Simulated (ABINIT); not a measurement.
Two runs on Ba2TaBiO6 (R-3).

```
Ba Ta Bi O
1.0
     3.07563    1.77571    4.95622
    -3.07563    1.77571    4.95622
     0.00000   -3.55143    4.95622
Ba Ta Bi O
2 1 1 6
Cartesian
  0.0000 0.0000 11.1339
  0.0000 0.0000 3.7348
  0.0000 0.0000 7.4343
  0.0000 0.0000 0.0000
  1.5583 0.5332 6.2766
  -0.3173 -1.6161 6.2766
  -1.2409 1.0829 6.2766
  -1.5583 -0.5332 8.5921
  1.2409 -1.0829 8.5921
  0.3173 1.6161 8.5921
```

The cell and positions are those that the Materials Project relaxed with its own functionals (PBE, PBE+U or r2SCAN), kept fixed. Spin-orbit coupling is left out unless a run names it.

The first (ABINIT, G0W0 on LDA, norm-conserving files, 2×2×2 mesh, 250 bands, screening to 130.6 eV, Godby-Needs plasmon pole) moved the gap on the mesh from 2.55 eV to 3.35 eV.

**Question.** What gap does the second give (ABINIT, evGW0 on LDA, norm-conserving files, 2×2×2 mesh, 250 bands, screening to 130.6 eV, Godby-Needs plasmon pole, carried to self-consistency)?

3.44 eV, that is +0.09 eV from the first. Updating the levels in G widens the gap a little.

The 2×2×2 mesh is coarse for this cell, which bears on the long-range parts of exchange and screening.

Where an edge is built on 6p states of lead, bismuth or thallium, scalar-relativistic gaps usually stand too wide, by a few tenths to over one eV.

Measured cost of this study's runs, whether or not they are used above (ABINIT, LDA, Ba2TaBiO6, 10 atoms, cutoff 62 Ha), all on 4 MPI ranks of Arm Neoverse V1, shared host:

| run | k-mesh | bands | screening cutoff | frequencies | runs | wall time |
| --- | --- | --- | --- | --- | --- | --- |
| SCF | 4×4×4 | – | – | – | 1 | 18 min |
| states at fixed density | 2×2×2 | 274 | – | – | 1 | 8.4 min |
| screening | 2×2×2 | 250 | 4.8 Ha | plasmon pole | 1 | 8.4 min |
| G0W0 self-energy | 2×2×2 | 250 | 4.8 Ha | plasmon pole | 1 | 84 s |
| evGW0 self-energy, one cycle | 2×2×2 | 250 | 4.8 Ha | plasmon pole | 3 | 11 min each |

Each time is that of one step. Some steps read the files of earlier runs, which need not all be listed here.

[Paths, hosts, dates, memory and timing lines, banners, echoed tables and standing remarks are left out of the program output.]

[Logs are printed without paths, hosts, clocks, repeated set-up lines and the standing remarks that a program may print on its own settings, such as how far it seeks lower states.]

[Runs of the session that timed out or met a known fault of the program may be left out.]

[Hosts, paths, dates, database ids (printed as entryN), source tags and the programs' standing remarks are cut or masked in the printed files.]

[G0W0 gaps are taken among the corrected bands and points alone; a level outside them can change the order at an edge.]

[Where the unnamed code stands beside ABINIT at settings called matched, ABINIT's density can come from a denser mesh and the files from another edition; pairs whose starting gaps differed by over 0.03 eV were left out, so agreement reads better than it is.]
